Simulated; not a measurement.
**ZnH2O2 (model structure): what the settings do to the optical spectrum**

How far do the settings move the optical read-outs of ZnH2O2 (model structure)? The structure is a model built here, which may or may not match a known phase.

Calculated with an electronic-structure code; DFT, PBE, plane-wave PAW, default files, scalar-relativistic, independent-particle optical response without local fields.

Most raw output is cut from this account.

## 1. Starting point

The cell holds 5 atoms: 1 Zn, 2 O and 2 H. Cell: a = 3.376 Å, b = 3.376 Å, c = 31.558 Å, α = 90.0°, β = 90.0°, γ = 59.1°. All Cd replaced by Zn in a single layer of CdH2O2. Vacuum lies along c. The height across the vacuum is the one that the program set for its solve, not the one typed.

## 2. Relaxation

Spectra hang on bond lengths, so the cell is first brought to its minimum.

This step: DFT, PBE, plane-wave PAW, default files, scalar-relativistic, relaxation.

Input file input.yaml:

```yaml
crystal:
  lattice:
    - [3.37562704, 0.0, 0.0]
    - [1.73204295, 2.89739283, 0.0]
    - [0.0, 0.0, 20.12061827]
  atoms:
    - { symbol: Zn, position: [0.31739198, 0.32824498, 0.5] }
    - { symbol: O, position: [0.0, 0.0, 0.55283719] }
    - { symbol: O, position: [0.64563695, 0.64563695, 0.44716281] }
    - { symbol: H, position: [0.09091684, 0.91059284, 0.59639944] }
    - { symbol: H, position: [0.73504411, 0.55472011, 0.40360056] }
  periodic: [true, true, false]
kpoints:
  mp_grid: { grid: [9, 9, 1] }
scf:
  occupations: { method: fermi_dirac, width: 0.05 }
hamiltonian:
  xc: pbe
  pseudopotentials: { kind: paw }
output:
  forces: true
  stress: true
relax:
  f_tol: 0.02
  max_steps: 50
  cell: {}
```

Run with:

```bash
$ dft run input.yaml --threads 4 --pin off --max-ram 8192MiB --backend cpu --events-out ev --progress --plain --runs-dir out
```

Elapsed: 14 s, on 4 threads of Intel Xeon 6975P-C (Granite Rapids), shared host; peak memory 0.66 GiB; 50 s of CPU time.

With the open boundary the program solves in a cell lengthened to 31.6 Å along the normal; volumes below are of that cell.

The steps of the relaxation:

| step | energy less that of the first step (eV) | largest force component (eV/Å) | volume (Å³) |
| --- | --- | --- | --- |
| 1 | 0.0000 | 2.8441 | 308.66 |
| 2 | -0.2237 | 0.4379 | 298.52 |
| 3 | -0.2347 | 1.6526 | 286.46 |
| 4 | -0.2854 | 0.3727 | 284.02 |
| 5 | -0.2927 | 0.0488 | 288.53 |
| 6 | -0.2936 | 0.0014 | 287.76 |
| 7* | -0.2822 | 0.0043 | 287.76 |
| 8 | -0.2835 | 0.0001 | 286.55 |
| 9* | -0.2825 | 0.0003 | 286.55 |

Relaxation steps marked * repeat the geometry before them on a plane-wave basis chosen anew for their cell, so energy and pressure can jump there.

The run keeps the 2 symmetry operations that it works with, so distortions that break them were not tested.

| cell as run | before | after | change |
| --- | --- | --- | --- |
| a (Å) | 3.376 | 3.238 | -4.1 % |
| b (Å) | 3.376 | 3.238 | -4.1 % |
| γ (°) | 59.13 | 60.01 | +1.5 % |

The atoms that moved most (Å, along periodic axes as changes of fractional coordinates times the final cell, across vacuum about the mean position):

| atom | dx | dy | dz | length |
| --- | --- | --- | --- | --- |
| H5 | -0.033 | 0.186 | -0.055 | 0.197 |
| H4 | -0.143 | 0.124 | 0.055 | 0.197 |
| O3 | 0.107 | -0.069 | 0.035 | 0.133 |
| O2 | 0.005 | -0.128 | -0.035 | 0.133 |
| Zn1 | 0.065 | -0.114 | 0.000 | 0.131 |

The relaxed structure:

```cif
data_structure
_symmetry_space_group_name_H-M 'P 1'
_symmetry_Int_Tables_number 1
_cell_length_a 3.2379
_cell_length_b 3.2379
_cell_length_c 31.5585
_cell_angle_alpha 90.000
_cell_angle_beta 90.000
_cell_angle_gamma 60.010
_cell_volume 286.55
loop_
_atom_site_label
_atom_site_type_symbol
_atom_site_fract_x
_atom_site_fract_y
_atom_site_fract_z
_atom_site_occupancy
Zn1 Zn 0.35779 0.28784 0.31878 1
O2 O 0.02447 0.95451 0.35135 1
O3 O 0.69112 0.62117 0.28622 1
H4 H 0.02453 0.95456 0.38199 1
H5 H 0.69107 0.62111 0.25557 1
```

The relaxation ends with a largest force component of 3.4e-4 eV/Å.

## 3. Spectrum

With the density converged, the vertical transitions are summed over the zone.

This step: DFT, PBE, plane-wave PAW, default files, scalar-relativistic, independent-particle optical response without local fields.

Input file input.yaml:

```yaml
crystal:
  lattice:
    - [3.2377604802, -0.0248922568, 0.0]
    - [1.6399375588, 2.7918304666, 0.0]
    - [0.0, 0.0, 18.99]
  atoms:
    - { symbol: Zn, position: [0.3577933323, 0.2878436197, 0.5] }
    - { symbol: O, position: [0.0244717126, -0.0454879053, 0.5541185915] }
    - { symbol: O, position: [0.6911248573, 0.6211652394, 0.4458814085] }
    - { symbol: H, position: [0.0245269761, 0.9545639503, 0.6050471794] }
    - { symbol: H, position: [0.6910730017, 0.6211099759, 0.3949528206] }
kpoints:
  mp_grid: { grid: [9, 9, 1] }
scf:
  occupations: { method: fixed }
hamiltonian:
  xc: pbe
  pseudopotentials: { kind: paw }
output:
  optics:
    e_range: [0, 15]
    de: 0.05
    sigma: 0.1
    nscf_kmesh: { grid: [15, 15, 1] }
    bands: { spectra_wanted_up_to: 15 }
```

Elapsed: 11 s, on 4 threads; peak memory 1.2 GiB; 42 s of CPU time.

Numbers from this step:

* static polarisability along x: 0.9402 Å
* onset (0.5 % absorbance, or the direct gap if higher): 3.105 eV
* strongest absorbance peak: 14.24 eV
* peak absorbance: 11.39 %
* least direct gap on the mesh: 2.366 eV
* bands summed: 49
* spectra valid up to: 20.83 eV
* program's estimate of the k-sum error in Im epsilon: 0.13 %
* electrons in the f-sum: 8.599

The absorbance of the free sheet, E ∥ x or y has structure finer than the step of the table below, so its rows give means over 0.5 eV, whole bins alone (the curve runs from 0 to 15 eV). Peaks (eV: height): 9.35: 6.49, 10.90: 6.25, 14.25: 11.4, 14.90: 10.1.

Absorbance of the free sheet, E ∥ x or y against photon energy; means over each step:

| photon energy (eV) | absorbance of the free sheet, E ∥ x or y (%) |
| --- | --- |
| 2.0 | 6.6e-5 |
| 2.5 | 0.0822 |
| 3.0 | 0.410 |
| 3.5 | 1.89 |
| 4.0 | 1.57 |
| 4.5 | 1.19 |
| 5.0 | 1.31 |
| 5.5 | 1.49 |
| 6.0 | 1.71 |
| 6.5 | 2.49 |
| 7.0 | 2.97 |
| 7.5 | 3.10 |
| 8.0 | 3.54 |
| 8.5 | 5.03 |
| 9.0 | 5.92 |
| 9.5 | 5.96 |
| 10.0 | 5.61 |
| 10.5 | 5.20 |
| 11.0 | 5.84 |
| 11.5 | 5.32 |
| 12.0 | 4.89 |
| 12.5 | 6.10 |
| 13.0 | 6.25 |
| 13.5 | 7.26 |
| 14.0 | 8.66 |
| 14.5 | 8.95 |

## 4. Sum at the mesh points, 13×13×1

Without k·p interpolation the sum runs over the mesh points alone, as most programs do it; it is cheaper and noisier.

input.yaml: that of step 3 with these lines changed.

```diff
@@ -23,3 +23,4 @@
     sigma: 0.1
-    nscf_kmesh: { grid: [15, 15, 1] }
+    nscf_kmesh: { grid: [13, 13, 1] }
+    kdotp_interpolation: "off"
     bands: { spectra_wanted_up_to: 15 }
```

It took 5.4 s on 4 threads; peak memory 0.7 GiB; 20 s of CPU time.

Numbers from this step:

```
static polarisability along x : 0.9401 Å
spectra valid up to           : 20.94 eV
```

The sum runs over mesh points 0.17 Å⁻¹ apart with no interpolation, so peaks are partly noise of the mesh and static values carry its error.

The absorbance of the free sheet has structure finer than the step of the table below, so its rows give means over 0.25 eV, whole bins alone (the curve runs from 0 to 15 eV). Peaks (eV: height): base run 9.350: 6.49, 10.900: 6.25, 14.250: 11.4, 14.900: 10.1; sum at the mesh points, 13×13×1 8.550: 6.71, 9.000: 6.79, 9.500: 7.52, 10.050: 6.98, 10.650: 7.02, 13.100: 7.90, 14.250: 12.2.

The runs together. The absorbance of the free sheet by photon energy; means over each step:

| photon energy (eV) | base run (%) | sum at the mesh points, 13×13×1 (%) |
| --- | --- | --- |
| 2.00 | 0 | 0 |
| 2.25 | 0.00472 | 5.3e-4 |
| 2.50 | 0.0794 | 0.115 |
| 2.75 | 0.184 | 0.115 |
| 3.00 | 0.328 | 0.350 |
| 3.25 | 1.12 | 1.30 |
| 3.50 | 2.09 | 1.84 |
| 3.75 | 1.84 | 2.06 |
| 4.00 | 1.56 | 1.32 |
| 4.25 | 1.35 | 1.51 |
| 4.50 | 1.19 | 1.16 |
| 4.75 | 1.07 | 1.02 |
| 5.00 | 1.30 | 1.05 |
| 5.25 | 1.60 | 2.00 |
| 5.50 | 1.48 | 1.52 |
| 5.75 | 1.41 | 0.870 |
| 6.00 | 1.59 | 1.81 |
| 6.25 | 2.37 | 2.89 |
| 6.50 | 2.59 | 1.83 |
| 6.75 | 2.39 | 3.08 |
| 7.00 | 3.13 | 2.60 |
| 7.25 | 3.12 | 2.77 |
| 7.50 | 3.10 | 4.18 |
| 7.75 | 3.10 | 2.60 |
| 8.00 | 3.54 | 3.28 |
| 8.25 | 4.18 | 3.92 |
| 8.50 | 5.22 | 5.94 |
| 8.75 | 5.41 | 5.10 |
| 9.00 | 5.90 | 6.16 |
| 9.25 | 6.42 | 5.53 |
| 9.50 | 5.98 | 6.77 |
| 9.75 | 5.46 | 5.35 |
| 10.00 | 5.61 | 5.97 |
| 10.25 | 5.61 | 4.31 |
| 10.50 | 5.03 | 6.01 |
| 10.75 | 5.61 | 5.89 |
| 11.00 | 5.98 | 5.30 |
| 11.25 | 5.36 | 5.01 |
| 11.50 | 5.45 | 6.24 |
| 11.75 | 4.85 | 4.60 |
| 12.00 | 4.93 | 5.00 |
| 12.25 | 5.15 | 5.50 |
| 12.50 | 6.41 | 5.87 |
| 12.75 | 6.27 | 5.80 |
| 13.00 | 6.16 | 7.12 |
| 13.25 | 6.60 | 6.34 |
| 13.50 | 7.35 | 7.22 |
| 13.75 | 7.61 | 7.61 |
| 14.00 | 8.14 | 7.70 |
| 14.25 | 10.7 | 11.3 |
| 14.50 | 8.69 | 8.74 |
| 14.75 | 8.46 | 8.05 |

The static polarisability stays at 0.940 Å and the least direct gap stays at 2.37 eV, in 48 % of the base run's time.

## 5. Coarser mesh, 9×9×1

The spectrum is a sum over the zone, so the mesh is the first thing to converge.

input.yaml: that of step 4 with these lines changed.

```diff
@@ -23,4 +23,3 @@
     sigma: 0.1
-    nscf_kmesh: { grid: [13, 13, 1] }
-    kdotp_interpolation: "off"
+    nscf_kmesh: { grid: [9, 9, 1] }
     bands: { spectra_wanted_up_to: 15 }
```

It took 6.5 s on 4 threads; peak memory 0.85 GiB; 24 s of CPU time.

Numbers from this step:

```
peak absorbance                                     : 11.40 %
spectra valid up to                                 : 20.84 eV
program's estimate of the k-sum error in Im epsilon : 0.1 %
electrons in the f-sum                              : 8.603
```

The absorbance of the free sheet has structure finer than the step of the table below, so its rows give means over 0.5 eV, whole bins alone (the curve runs from 0 to 15 eV). Peaks (eV: height): base run 9.35: 6.49, 10.90: 6.25, 14.25: 11.4, 14.90: 10.1; coarser mesh, 9×9×1 9.35: 6.49, 10.90: 6.26, 14.25: 11.4, 14.90: 10.1.

The runs together. Absorbance of the free sheet against photon energy; means over each step:

| photon energy (eV) | base run (%) | coarser mesh, 9×9×1 (%) |
| --- | --- | --- |
| 2.0 | 6.6e-5 | 6.6e-5 |
| 2.5 | 0.0822 | 0.0820 |
| 3.0 | 0.410 | 0.410 |
| 3.5 | 1.89 | 1.89 |
| 4.0 | 1.57 | 1.57 |
| 4.5 | 1.19 | 1.19 |
| 5.0 | 1.31 | 1.31 |
| 5.5 | 1.49 | 1.49 |
| 6.0 | 1.71 | 1.71 |
| 6.5 | 2.49 | 2.49 |
| 7.0 | 2.97 | 2.97 |
| 7.5 | 3.10 | 3.10 |
| 8.0 | 3.54 | 3.54 |
| 8.5 | 5.03 | 5.03 |
| 9.0 | 5.92 | 5.92 |
| 9.5 | 5.96 | 5.96 |
| 10.0 | 5.61 | 5.61 |
| 10.5 | 5.20 | 5.20 |
| 11.0 | 5.84 | 5.84 |
| 11.5 | 5.32 | 5.32 |
| 12.0 | 4.89 | 4.89 |
| 12.5 | 6.10 | 6.10 |
| 13.0 | 6.25 | 6.25 |
| 13.5 | 7.26 | 7.26 |
| 14.0 | 8.66 | 8.66 |
| 14.5 | 8.95 | 8.95 |

The static polarisability stays at 0.940 Å, the least direct gap stays at 2.37 eV and the onset stays at 3.11 eV, in 57 % of the base run's time.

## 6. A changed input

In this try the input is made faulty on purpose, to show what that does.

input.yaml: that of step 5 with these lines changed.

```diff
@@ -15,2 +15,3 @@
   occupations: { method: fixed }
+  max_iter: 60
 hamiltonian:
@@ -22,4 +23,4 @@
     de: 0.05
-    sigma: 0.1
-    nscf_kmesh: { grid: [9, 9, 1] }
+    sigma: "100 fs"
+    nscf_kmesh: { grid: [15, 15, 1] }
     bands: { spectra_wanted_up_to: 15 }
```

Elapsed: 0.02 s, on 4 threads; peak memory 0.028 GiB.

The run ended with an error.

The program's message: “Error: YAML parse error: error: line 24 column 12: expected [energy], got [time] (`fs`)”

The change that led to it: output.optics.sigma = "100 fs".

The base run's input doesn't have this fault.

## 7. Line width, 0.2 eV

The broadening is typed; it stands in for lifetimes and for the finite mesh, and it sets peak heights.

input.yaml: that of step 6 with these lines changed.

```diff
@@ -15,3 +15,2 @@
   occupations: { method: fixed }
-  max_iter: 60
 hamiltonian:
@@ -23,3 +22,3 @@
     de: 0.05
-    sigma: "100 fs"
+    sigma: 0.2
     nscf_kmesh: { grid: [15, 15, 1] }
```

It took 11 s on 4 threads; peak memory 1.2 GiB.

Numbers from this step:

| Quantity | Value |
| --- | --- |
| static polarisability along x | 0.9405 Å |
| onset (0.5 % absorbance, or the direct gap if higher) | 3.067 eV |
| strongest absorbance peak | 14.26 eV |
| peak absorbance | 10.26 % |
| bands summed | 50 |
| spectra valid up to | 20.81 eV |
| program's estimate of the k-sum error in Im epsilon | 0.06 % |
| electrons in the f-sum | 8.679 |

The absorbance of the free sheet has structure finer than the step of the table below, so its rows give means over 0.5 eV, whole bins alone (the curve runs from 0 to 15 eV). Peaks (eV: height): base run 9.35: 6.49, 10.90: 6.25, 14.25: 11.4, 14.90: 10.1; line width, 0.2 eV 9.30: 6.37, 14.25: 10.3.

The runs together. Table of absorbance of the free sheet by photon energy; means over each step:

| photon energy (eV) | base run (%) | line width, 0.2 eV (%) |
| --- | --- | --- |
| 1.5 | 0 | 0 |
| 2.0 | 6.6e-5 | 0.00131 |
| 2.5 | 0.0822 | 0.0845 |
| 3.0 | 0.410 | 0.471 |
| 3.5 | 1.89 | 1.79 |
| 4.0 | 1.57 | 1.58 |
| 4.5 | 1.19 | 1.20 |
| 5.0 | 1.31 | 1.31 |
| 5.5 | 1.49 | 1.49 |
| 6.0 | 1.71 | 1.74 |
| 6.5 | 2.49 | 2.48 |
| 7.0 | 2.97 | 2.94 |
| 7.5 | 3.10 | 3.11 |
| 8.0 | 3.54 | 3.58 |
| 8.5 | 5.03 | 5.00 |
| 9.0 | 5.92 | 5.91 |
| 9.5 | 5.96 | 5.96 |
| 10.0 | 5.61 | 5.58 |
| 10.5 | 5.20 | 5.30 |
| 11.0 | 5.84 | 5.76 |
| 11.5 | 5.32 | 5.29 |
| 12.0 | 4.89 | 4.96 |
| 12.5 | 6.10 | 6.05 |
| 13.0 | 6.25 | 6.30 |
| 13.5 | 7.26 | 7.23 |
| 14.0 | 8.66 | 8.66 |
| 14.5 | 8.95 | 9.08 |

The static polarisability hardly moves (0.9402 to 0.9405 Å), the least direct gap stays at 2.37 eV and the onset goes from 3.11 to 3.07 eV, at about the same cost.

## 8. Open boundary along the normal

A sheet's results per area should not hang on the cell's height; this step tests that.

input.yaml: that of step 7 with these lines changed.

```diff
@@ -11,2 +11,3 @@
     - { symbol: H, position: [0.6910730017, 0.6211099759, 0.3949528206] }
+  periodic: [true, true, false]
 kpoints:
@@ -22,3 +23,3 @@
     de: 0.05
-    sigma: 0.2
+    sigma: 0.1
     nscf_kmesh: { grid: [15, 15, 1] }
```

Wall time 22 s (4 threads); peak memory 1.6 GiB.

Read-outs, printed or worked out from the files:

- static polarisability along x: 0.9402 Å
- onset (0.5 % absorbance, or the direct gap if higher): 3.101 eV
- strongest absorbance peak: 14.24 eV
- peak absorbance: 10.78 %
- least direct gap on the mesh: 2.368 eV
- bands summed: 66
- spectra valid up to: 20.30 eV
- program's estimate of the k-sum error in Im epsilon: 0.12 %
- electrons in the f-sum: 8.519

The absorbance of the free sheet has structure finer than the step of the table below, so its rows give means over 0.25 eV, whole bins alone (the curve runs from 0 to 15 eV). Peaks (eV: height): base run 9.350: 6.49, 10.900: 6.25, 14.250: 11.4, 14.900: 10.1; open boundary along the normal 9.300: 6.41, 11.100: 6.46, 12.350: 6.48, 14.250: 10.8.

The runs together. Table of absorbance of the free sheet by photon energy; means over each step:

| photon energy (eV) | base run (%) | open boundary along the normal (%) |
| --- | --- | --- |
| 2.00 | 0 | 0 |
| 2.25 | 0.00472 | 0.00453 |
| 2.50 | 0.0794 | 0.0785 |
| 2.75 | 0.184 | 0.183 |
| 3.00 | 0.328 | 0.334 |
| 3.25 | 1.12 | 1.11 |
| 3.50 | 2.09 | 2.08 |
| 3.75 | 1.84 | 1.84 |
| 4.00 | 1.56 | 1.56 |
| 4.25 | 1.35 | 1.39 |
| 4.50 | 1.19 | 1.24 |
| 4.75 | 1.07 | 1.11 |
| 5.00 | 1.30 | 1.18 |
| 5.25 | 1.60 | 1.42 |
| 5.50 | 1.48 | 1.36 |
| 5.75 | 1.41 | 1.72 |
| 6.00 | 1.59 | 1.83 |
| 6.25 | 2.37 | 2.25 |
| 6.50 | 2.59 | 2.66 |
| 6.75 | 2.39 | 2.63 |
| 7.00 | 3.13 | 2.40 |
| 7.25 | 3.12 | 2.64 |
| 7.50 | 3.10 | 3.42 |
| 7.75 | 3.10 | 3.57 |
| 8.00 | 3.54 | 3.87 |
| 8.25 | 4.18 | 4.20 |
| 8.50 | 5.22 | 5.03 |
| 8.75 | 5.41 | 5.26 |
| 9.00 | 5.90 | 5.82 |
| 9.25 | 6.42 | 6.32 |
| 9.50 | 5.98 | 6.02 |
| 9.75 | 5.46 | 5.78 |
| 10.00 | 5.61 | 5.47 |
| 10.25 | 5.61 | 5.36 |
| 10.50 | 5.03 | 5.30 |
| 10.75 | 5.61 | 5.11 |
| 11.00 | 5.98 | 5.97 |
| 11.25 | 5.36 | 5.92 |
| 11.50 | 5.45 | 5.53 |
| 11.75 | 4.85 | 4.62 |
| 12.00 | 4.93 | 5.12 |
| 12.25 | 5.15 | 6.07 |
| 12.50 | 6.41 | 5.62 |
| 12.75 | 6.27 | 5.46 |
| 13.00 | 6.16 | 6.05 |
| 13.25 | 6.60 | 6.58 |
| 13.50 | 7.35 | 7.36 |
| 13.75 | 7.61 | 8.56 |
| 14.00 | 8.14 | 8.43 |
| 14.25 | 10.7 | 10.1 |
| 14.50 | 8.69 | 8.72 |
| 14.75 | 8.46 | 8.61 |

The static polarisability stays at 0.940 Å, the least direct gap stays at 2.37 eV and the onset hardly moves (3.105 to 3.101 eV), at 1.9 times the base run's time.

## 9. Cost and result

Missteps, static runs and runs along another axis are left out of this table.

Times are for 4 threads of Intel Xeon 6975P-C (Granite Rapids), shared host. The runs compared:

| no. | run | static polarisability along x (Å) | least direct gap on the mesh (eV) | time | memory (GiB) |
| --- | --- | --- | --- | --- | --- |
| 1 | spectrum | 0.9402 | 2.366 | 11 s | 1.2 |
| 2 | sum at the mesh points, 13×13×1 (k not converged) | 0.9401 | 2.366 | 5.4 s | 0.70 |
| 3 | coarser mesh, 9×9×1 | 0.9401 | 2.366 | 6.5 s | 0.85 |
| 4 | line width, 0.2 eV | 0.9405 | 2.366 | 11 s | 1.2 |
| 5 | open boundary along the normal | 0.9402 | 2.368 | 22 s | 1.6 |

## 10. What came out

| Item | Value |
| --- | --- |
| static polarisability along x | 0.940 Å |
| onset (0.5 % absorbance, or the direct gap if higher) | 3.11 eV |
| strongest absorbance peak | 14.2 eV |
| peak absorbance | 11.4 % |

The static polarisability changes by under 1 % in “line width, 0.2 eV”, “coarser mesh, 9×9×1”, “sum at the mesh points, 13×13×1” and “open boundary along the normal”. The absorbance passes 0.5 % only at 3.11 eV, 0.74 eV above the least direct gap: the lowest transitions are weak or forbidden for this polarisation, or few states take part. Excitons and phonon-assisted transitions are missing, and so are local fields; PBE gaps are as a rule too small, which pulls the onset down and the polarisability up. In the base run ε includes the program's bounded estimate of what the bands above those summed add. In the base run the cell is 19.0 Å high, and the in-plane polarisability is (ε − 1) times that height over 4π; a run in another cell uses its own height.

[Logs are printed without paths, hosts, clocks, repeated set-up lines and the standing remarks that a program may print on its own settings, such as how far it seeks lower states.]

[Hosts, paths, dates, database ids (printed as entryN), source tags and the programs' standing remarks are cut or masked in the printed files.]
